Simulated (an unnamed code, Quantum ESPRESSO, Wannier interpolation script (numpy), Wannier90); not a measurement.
# TaRu in the unnamed code and in Quantum ESPRESSO with Wannier90, part 2 of 2

The same cell of TaRu goes through two programs. Which numbers are robust?

unnamed code, and Quantum ESPRESSO with Wannier90; PBE, plane waves, spinors with spin–orbit coupling; Wannier interpolation.

So far. Step 4 (Berry-phase sums): On the meshes from coarse to fine the spin Hall component z:xy at 100 K reads 30, 25 and 31 (hbar/e) S/cm. The last step changes it by about 20 %, so the sum is not converged. Step 5 (SCF on spinors, Quantum ESPRESSO): The run, held to time reversal, converged; its Fermi energy lies at 21.36 eV on this program's zero.

### 9. Interpolation on dense meshes

Level of this step: Wannier interpolation of PBE plane-wave DFT on spinors with spin-orbit coupling, PseudoDojo norm-conserving fully relativistic potentials; rigid bands, intrinsic parts (Wannier interpolation script (numpy)).

The same sums are made on Wannier90's model.

A script takes Wannier90's subspace and gauge as they are, with no iterations of its own, and reads the exact spin matrices. Pairs of states closer than 0.02 eV are damped in the spin and orbital sums (the key broadening serves the optics alone). Meshes are rounded to multiples of the Wannier mesh, and the results are averaged over the point group, which imposes its zeros and equalities. The key l_leaves_out drops the listed p shells from the orbital operator. 

The input, berry.in:

```
seed = w
model = wannier90
reduce_mesh = true
fermi_energy = 21.35890
temperature = 100
threads = 2
electrons = 13
meshes = 20 20 16  40 40 32  60 60 48
outer_window = 12.57 63.34
frozen_window = 12.57 24.36
l_leaves_out = 2 5  # p shells of the metals
broadening = 0.2
```

Started as:

```console
$ python berry.py berry.in
```

What it wrote:

```text
Wannier interpolation of Berry-phase quantities

 bands 74, functions 36, k-points 100 (5 5 4), neighbours 6
 states in the outer window: 68 to 72; frozen: 16 to 22
 subspace: Omega_I = 32.1933 A^2 [...]; least singular value of the projections 4.69e-02; [...]; share on the trial orbitals 0.9741
 total spread 38.5421 A^2
   n      centre (A)                     spread (A^2)
   1    1.5277    2.3616    1.6945     1.2162
   2    1.5259    0.6914    1.6945     1.2162
   3    1.5265    1.5265    2.6093     1.0972
   4    1.5265    1.5265    0.7797     1.0972
   5    2.3616    1.5253    1.6945     1.2162
   6    0.6914    1.5271    1.6945     1.2162
[...]
sums are averaged over 32 operations of the point group (16 with time reversal)
 Fermi level of the model for 13 electrons at 100 K: 21.4536 eV (+95 meV from the typed one)
 model ready after 13 s

 anomalous Hall conductivity at the Fermi level (S/cm)
   mesh            T = 0: yz          zx          xy    |  T: yz          zx          xy       seconds   points summed
   20   20   16          0.0         0.0         0.0  |         0.0         0.0         0.0      10.5      6400
   40   40   32          0.0         0.0         0.0  |         0.0         0.0         0.0      12.1      7500
   60   60   48          0.0         0.0         0.0  |         0.0         0.0         0.0      30.6     19600
 mesh 20 20 16: spin Hall z:xy x:yz y:zx      54.7     213.0      60.1; orbital    3600.0    2365.8    3332.2; Nernst   0.000   0.000   0.000
 mesh 40 40 32: spin Hall z:xy x:yz y:zx      57.8     225.2      61.3; orbital    3614.5    2438.0    3274.0; Nernst   0.000   0.000   0.000
 mesh 60 60 48: spin Hall z:xy x:yz y:zx      56.9     206.2      51.0; orbital    3589.1    2440.4    3296.9; Nernst   0.000   0.000   0.000
 largest part removed by the averaging on the shifted mesh 20 20 16 (noise of model and mesh): ahc 3, shc 8, ohc 52

 at the Fermi level, T = 100 K: states below 13.000, density of states 1.901 /eV a cell
[...]
plasma energies xx yy zz (eV):    6.665    6.665    6.497
[...]
spin Hall conductivity ((hbar/e) S/cm); rows current, columns field
   x         0.0        0.0        0.0
             0.0        0.0      206.2
             0.0      -51.0        0.0
   y         0.0        0.0     -206.2
             0.0        0.0        0.0
            51.0        0.0        0.0
   z         0.0       56.9        0.0
           -56.9        0.0        0.0
             0.0        0.0        0.0
 orbital (atom-centred) Hall conductivity ((hbar/e) S/cm); rows current, columns field
   x         0.0        0.0        0.0
             0.0        0.0     2440.4
             0.0    -3296.9        0.0
   y         0.0        0.0    -2440.4
             0.0        0.0        0.0
          3296.9        0.0        0.0
   z         0.0     3589.1        0.0
         -3589.1        0.0        0.0
             0.0        0.0        0.0
[...]
done after 67 s
```

Run time: 67 s. Hardware: 2 threads of Arm Neoverse V1, shared host; peak memory 0.54 GiB; 2.2 min of CPU time.

Counting electrons on the dense mesh moves the Fermi energy by +95 meV from the typed one; the mesh and smearing of the self-consistent run and the miss of the model all enter. All sums of the script use the moved value.

The model follows the run's bands within 1.5 eV of the Fermi energy to 15 meV r.m.s. and 69 meV at worst, inside the 50 and 400 meV that were set as limits.

On the meshes from coarse to fine the spin Hall component z:xy at 100 K reads 55, 58 and 57 (hbar/e) S/cm. The last step changes it by about 2 %, so at the Fermi energy the sum has settled for this model.

### 10. Side by side

Potentials: norm-conserving in the unnamed code, norm-conserving in Quantum ESPRESSO (the same PseudoDojo files). Cutoffs 910 and 966 eV, self-consistent meshes 7×7×6 and 5×5×4, smearing 0.05 and 0.136 eV.

| quantity | unnamed code | Quantum ESPRESSO |
| --- | --- | --- |
| spin Hall conductivity ((hbar/e) S/cm) | 31 | 57 |
| miss along the path near the Fermi energy, r.m.s. (eV) | 0.02046 | 0.0146 |

The runs together, line x:yz. Spin Hall conductivity, x:yz against shift of the Fermi energy, zero at the neutral filling; values in (hbar/e) S/cm:

| shift of the Fermi energy (eV) | unnamed code | Quantum ESPRESSO |
| --- | --- | --- |
| -1.50 | 42.6 | 32.4 |
| -1.35 | 63 | 54.8 |
| -1.20 | 139 | 136 |
| -1.05 | 127 | 118 |
| -0.95 | 120 | 92.4 |
| -0.80 | 285 | 158 |
| -0.65 | 437 | 413 |
| -0.50 | 334 | 311 |
| -0.35 | 229 | 218 |
| -0.20 | 157 | 161 |
| -0.05 | 179 | 180 |
| 0.00 | 208 | 206 |
| 0.05 | 247 | 241 |
| 0.20 | 193 | 155 |
| 0.35 | -92.3 | -116 |
| 0.50 | -258 | -268 |
| 0.65 | -371 | -370 |
| 0.80 | -392 | -379 |
| 0.95 | -421 | -361 |
| 1.05 | -669 | -558 |
| 1.20 | -844 | -755 |
| 1.35 | -572 | -528 |
| 1.50 | -474 | -461 |

### 11. A check by hand

The volume an atom is 15.79 Å³, and its cube root, d = 2.51 Å, serves as a length scale. One conductance quantum over that length gives (e²/h)/d = 3.874×10⁻⁵ S / 2.51×10⁻⁸ cm = 1543 S/cm. The computed 57 (ħ/e) × S/cm is 0.04 of that. For a sample with a resistivity of 50 μΩ cm (σ = 2×10⁴ S/cm, a value assumed for the example) the spin Hall angle, θ = (2e/ħ) σ_s/σ, would be 2 × 57/20000 = 0.57 %; authors who leave out the factor 2 quote half of that.

### 12. What came out

| Property | Result |
| --- | --- |
| spin Hall conductivity, the unnamed code | 31 (hbar/e) S/cm |
| spin Hall conductivity, Quantum ESPRESSO | 57 (hbar/e) S/cm |

In words: The spin Hall conductivities, 31 and 57, differ by 46 % of the larger, more than the last mesh step of either sum. The cause can lie in the models or in the self-consistent states themselves; these runs don't tell which. Over the scan the two curves (x:yz) lie furthest apart at a shift of -0.75 eV (380 against 212), which is 20 % of the larger curve's peak. Both models are summed by one script on like meshes, so this tests the states and the Wannier functions, not the sum. The spin operators differ too: projected for the unnamed code, exact for Quantum ESPRESSO. postw90, at 0 K, on coarse meshes and at the typed Fermi energy (-95 meV from the one used above), gives a spin Hall component z:xy of 122 on 15×15×12; sums at 0 K on such meshes scatter, so these are rough checks. The orbital Hall values in the logs, 3500 and 3589, use the same shells but different trial orbitals. Only the intrinsic part is computed; wherever there are carriers, scattering adds side-jump and skew parts of either sign.

[Logs and program files are shortened in this print: banners, set-up blocks, solver, clock and traceback lines can be left out without a mark of their own.]

[Logs are printed without paths, hosts, clocks, repeated set-up lines and the standing remarks that a program may print on its own settings, such as how far it seeks lower states.]

[Hosts, paths, dates, database ids (printed as entryN), source tags and the programs' standing remarks are cut or masked in the printed files.]

[Where a cell is said to come from a database of computed structures, the database is the Materials Project.]

[Lattice constants of own cells that a recipe calls measured were typed without a cited source.]

[This study's Quantum ESPRESSO runs used version 7.5.]
